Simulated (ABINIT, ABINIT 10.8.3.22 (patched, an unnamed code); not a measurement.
## Quasiparticle gap of LaAlH6 (R-3m) in ABINIT

Aim: the G0W0 gap of LaAlH6 (R-3m) on PBEsol, step by step.

Method: PBEsol and many-body steps on it, plane waves, in ABINIT 10.8.3.22 (patched build).

Report form: the programs' logs are mostly left out.

## (1) Starting point

It takes space group R-3m (No. 166, trigonal). The conventional cell has a = 6.516 Å, b = 6.516 Å, c = 6.291 Å, α = 90.00°, β = 90.00°, γ = 120.00°. Nearest to La lie 12 H at 2.44 Å. Al has 6 H at 1.72 Å nearest. Nearest to H lie 1 Al at 1.72 Å and 5 H at 2.29 to 2.44 Å and 2 La at 2.44 Å. Farther neighbours are not listed.

As a file:

```cif
data_structure
_symmetry_space_group_name_H-M 'R-3m:H'
_symmetry_Int_Tables_number 166
_cell_length_a 6.5160
_cell_length_b 6.5160
_cell_length_c 6.2914
_cell_angle_alpha 90.000
_cell_angle_beta 90.000
_cell_angle_gamma 120.000
_cell_volume 231.33
loop_
_atom_site_label
_atom_site_type_symbol
_atom_site_symmetry_multiplicity
_atom_site_Wyckoff_symbol
_atom_site_fract_x
_atom_site_fract_y
_atom_site_fract_z
_atom_site_occupancy
La1 La 3 b 0.00000 0.00000 0.50000 1
Al1 Al 3 a 0.00000 0.00000 0.00000 1
H1 H 18 h 0.43208 0.21604 0.50787 1
```

The cell and positions are those that the Materials Project relaxed with its own functionals (PBE, PBE+U or r2SCAN), kept fixed. Spin-orbit coupling is left out unless a step names it.

## (2) Ground state

This step: ABINIT 10.8.3.22 (patched build); DFT, PBEsol, plane waves, norm-conserving pseudopotentials.

The ground-state density comes first.

The input, run.abi:

```
acell 3*1.0 Angstrom
rprim 
  3.258000458606 1.881007441796 2.097130288200
  -3.258000458606 1.881007441796 2.097130288200
  -0.000000000000 -3.762014883593 2.097130288200
ntypat 3
znucl 57 13 1
natom 8
typat 1 2 3 3 3 3 3 3
xred 
  0.500000000000 0.500000000000 0.500000000000
  0.000000000000 0.000000000000 0.000000000000
  0.939950120000 0.291822870000 0.291822870000
  0.291822870000 0.939950120000 0.291822870000
  0.291822870000 0.291822870000 0.939950120000
  0.060049880000 0.708177130000 0.708177130000
  0.708177130000 0.060049880000 0.708177130000
  0.708177130000 0.708177130000 0.060049880000
pp_dirpath "pseudos"
pseudos "La.upf, Al.upf, H.upf"
ecut 50
ngkpt 6 6 6
nshiftk 1
shiftk 0 0 0
kptopt 1
chksymbreak 0
nband 18
occopt 1
tolvrs 1e-10
nstep 60
prtwf 0
optforces 0
optstress 0
indata_prefix "in"
outdata_prefix "out"
tmpdata_prefix "tmp"
```

On the command line:

```console
abinit run.abi > log
```

Run time: 7.5 min. Hardware: 1 MPI rank of Arm Neoverse V1, shared host; peak memory 0.18 GiB.

Numbers from this step:

```
total energy               : -1115.2850 eV
gap                        : 2.302 eV
k of the valence top       : 0.5, 0, 0
k of the conduction bottom : 0, 0, 0
least direct gap           : 2.916 eV
```

The gap is indirect, with the least direct gap 0.61 eV higher.

## (3) Empty states on the mesh, 2×2×2 mesh, 51 bands

The sums over transitions need many empty states on a uniform mesh; this step solves for them.

Changes to run.abi since step 2:

```diff
@@ -21,3 +21,3 @@
 ecut 50
-ngkpt 6 6 6
+ngkpt 2 2 2
 nshiftk 1
@@ -26,9 +26,10 @@
 chksymbreak 0
-nband 18
-occopt 1
-tolvrs 1e-10
+iscf -2
+irdden 1
+istwfk *1
+nband 51
+nbdbuf 4
+tolwfr 1e-09
 nstep 60
-prtwf 0
-optforces 0
-optstress 0
+prtvol 0
 indata_prefix "in"
```

On the command line:

```console
abinit run.abi > log
```

Wall time 56 s (1 MPI rank); peak memory 0.1 GiB.

This step gave:

```
gap                                                           : 2.302 eV
k of the valence top                                          : 0.5, 0, 0
k of the conduction bottom                                    : 0, 0, 0
least direct gap                                              : 3.039 eV
k points computed                                             : 4
lowest point of the top converged band, above the valence top : 24.76 eV
```

On this mesh the gap is 2.302 eV.

## (4) Screening, 2×2×2 mesh, 47 bands, screening to 98 eV

The RPA dielectric matrix is built and inverted for each q.

This step: RPA screening on PBEsol, plane waves, norm-conserving pseudopotentials.

Changes to run.abi since step 3:

```diff
@@ -26,10 +26,11 @@
 chksymbreak 0
-iscf -2
-irdden 1
 istwfk *1
-nband 51
-nbdbuf 4
-tolwfr 1e-09
-nstep 60
-prtvol 0
+occopt 1
+irdwfk 1
+optdriver 3
+nband 47
+ecuteps 3.6
+inclvkb 2
+awtr 1
+symchi 1
 indata_prefix "in"
```

On the command line:

```console
abinit run.abi > log
```

Wall time 15 s (1 MPI rank); peak memory 0.32 GiB.

Numbers from this step:

| Property | Result |
| --- | --- |
| ε∞ with local fields, on this mesh, along the program's q direction | 8.085 |
| the same without local fields | 8.988 |
| plasma frequency | 18.91 eV |
| plane waves in the screening matrix | 177 |

Local fields lower ε∞ by 10 %. On a Γ-centred mesh this coarse the value itself is usually too large, while a short band sum pulls it down.

## (5) Self-energy, 2×2×2 mesh, 47 bands, screening to 98 eV

The self-energy is evaluated for the states that the input lists, and the levels follow from it, in one-shot runs by the linearised quasiparticle equation.

This step: G0W0 on PBEsol, plane waves, norm-conserving pseudopotentials.

Changes to run.abi since step 4:

```diff
@@ -29,8 +29,19 @@
 irdwfk 1
-optdriver 3
+optdriver 4
 nband 47
+gwcalctyp 0
+ecutsigx 50
+symsigma 1
+nkptgw 3
+kptgw 
+  0.5000000000 0.0000000000 0.0000000000
+  0.0000000000 0.0000000000 0.0000000000
+  0.5000000000 0.5000000000 0.0000000000
+bdgw 
+  9 12
+  8 12
+  9 12
 ecuteps 3.6
-inclvkb 2
-awtr 1
-symchi 1
+irdscr 1
+ppmodel 1
 indata_prefix "in"
```

On the command line:

```console
abinit run.abi > log
```

Wall time 10 s (1 MPI rank); peak memory 0.24 GiB.

Numbers from this step:

```yaml
g0w0_gap_on_the_points_computed: 3.301 eV
starting_gap_on_the_mesh: 2.302 eV
k_of_the_valence_top: 0.5, 0, 0
k_of_the_conduction_bottom: 0.5, 0.5, 0
z_at_the_valence_top: 0.783
z_at_the_conduction_bottom: 0.809
least_direct_g0w0_gap_on_the_computed_points: 3.974 eV
```

The gap on the mesh goes from 2.30 eV to 3.30 eV, a correction of +1.00 eV.

Limits: finite bands, cutoff and mesh; no spin-orbit coupling; coarse k mesh. v1 is the top filled band, c1 the lowest empty one. The levels before and after the correction (eV, zero at the valence-band top of each column):

```csv
,conduction bottom,valence top
Kohn-Sham,2.30,0.00
G0W0,3.30,0.00
```

```csv
,level,energy (eV)
Kohn-Sham,(0.5 0 0) v2,-0.346
Kohn-Sham,(0.5 0 0) v1,0.000
Kohn-Sham,(0.5 0 0) c1,3.078
Kohn-Sham,(0.5 0 0) c2,3.218
Kohn-Sham,(0.5 0.5 0) v2,-1.327
Kohn-Sham,(0.5 0.5 0) v1,-0.657
Kohn-Sham,(0.5 0.5 0) c1,2.381
Kohn-Sham,(0.5 0.5 0) c2,3.264
G0W0,(0.5 0 0) v2,-0.392
G0W0,(0.5 0 0) v1,0.000
G0W0,(0.5 0 0) c1,3.974
G0W0,(0.5 0 0) c2,6.278
G0W0,(0.5 0.5 0) v2,-1.612
G0W0,(0.5 0.5 0) v1,-0.902
G0W0,(0.5 0.5 0) c1,3.301
G0W0,(0.5 0.5 0) c2,6.552
```

## (6) Where the time went

Times are wall times on 1 MPI rank of Arm Neoverse V1, shared host, good to a factor of about two.

```csv
step,time,share,memory (GiB)
ground state,7.5 min,85 %,0.18
empty states on the mesh,56 s,11 %,0.1
screening,15 s,3 %,0.32
self-energy,10 s,2 %,0.24
```

## (7) Results

| Property | Result |
| --- | --- |
| PBEsol gap | 2.30 eV, indirect |
| G0W0 gap on the mesh | 3.30 eV |
| GW settings | 2×2×2 mesh, 47 bands, screening to 98 eV, Godby-Needs plasmon pole |
| known limits | not at the basis limit; no spin-orbit coupling; coarse k mesh |

G0W0 moves the gap on the mesh from 2.30 eV to 3.30 eV (+1.00 eV), with Z of 0.78 and 0.81 at the edges. Local fields lower the RPA ε∞ on this mesh from 8.99 to 8.09; a Γ-centred mesh this coarse tends to raise both, most where the direct gap is narrow, while a short band sum lowers them. Only 3 of the mesh's irreducible points were corrected, so a valley elsewhere could overtake. The dearest step here is «ground state». Bands and cutoff are finite, so the gap is not at the basis limit. The miss can reach some tenths of an eV and take either sign; the mesh is an error of its own. In the G0W0 run levels were corrected at 3 k points alone, so a gap called «on the mesh» is the least over those, and an edge elsewhere would be missed. The 2×2×2 mesh is coarse for this cell, which bears on the long-range parts of exchange and screening. The many-body steps are scalar-relativistic: spin-orbit coupling is not in them.

[Paths, hosts, dates, memory and timing lines, banners, echoed tables and standing remarks are left out of the program output.]

[Logs are printed without paths, hosts, clocks, repeated set-up lines and the standing remarks that a program may print on its own settings, such as how far it seeks lower states.]

[Runs of the session that timed out or met a known fault of the program may be left out.]

[Hosts, paths, dates, database ids (printed as entryN), source tags and the programs' standing remarks are cut or masked in the printed files.]

[G0W0 gaps are taken among the corrected bands and points alone; a level outside them can change the order at an edge.]

[Where the unnamed code stands beside ABINIT at settings called matched, ABINIT's density can come from a denser mesh and the files from another edition; pairs whose starting gaps differed by over 0.03 eV were left out, so agreement reads better than it is.]
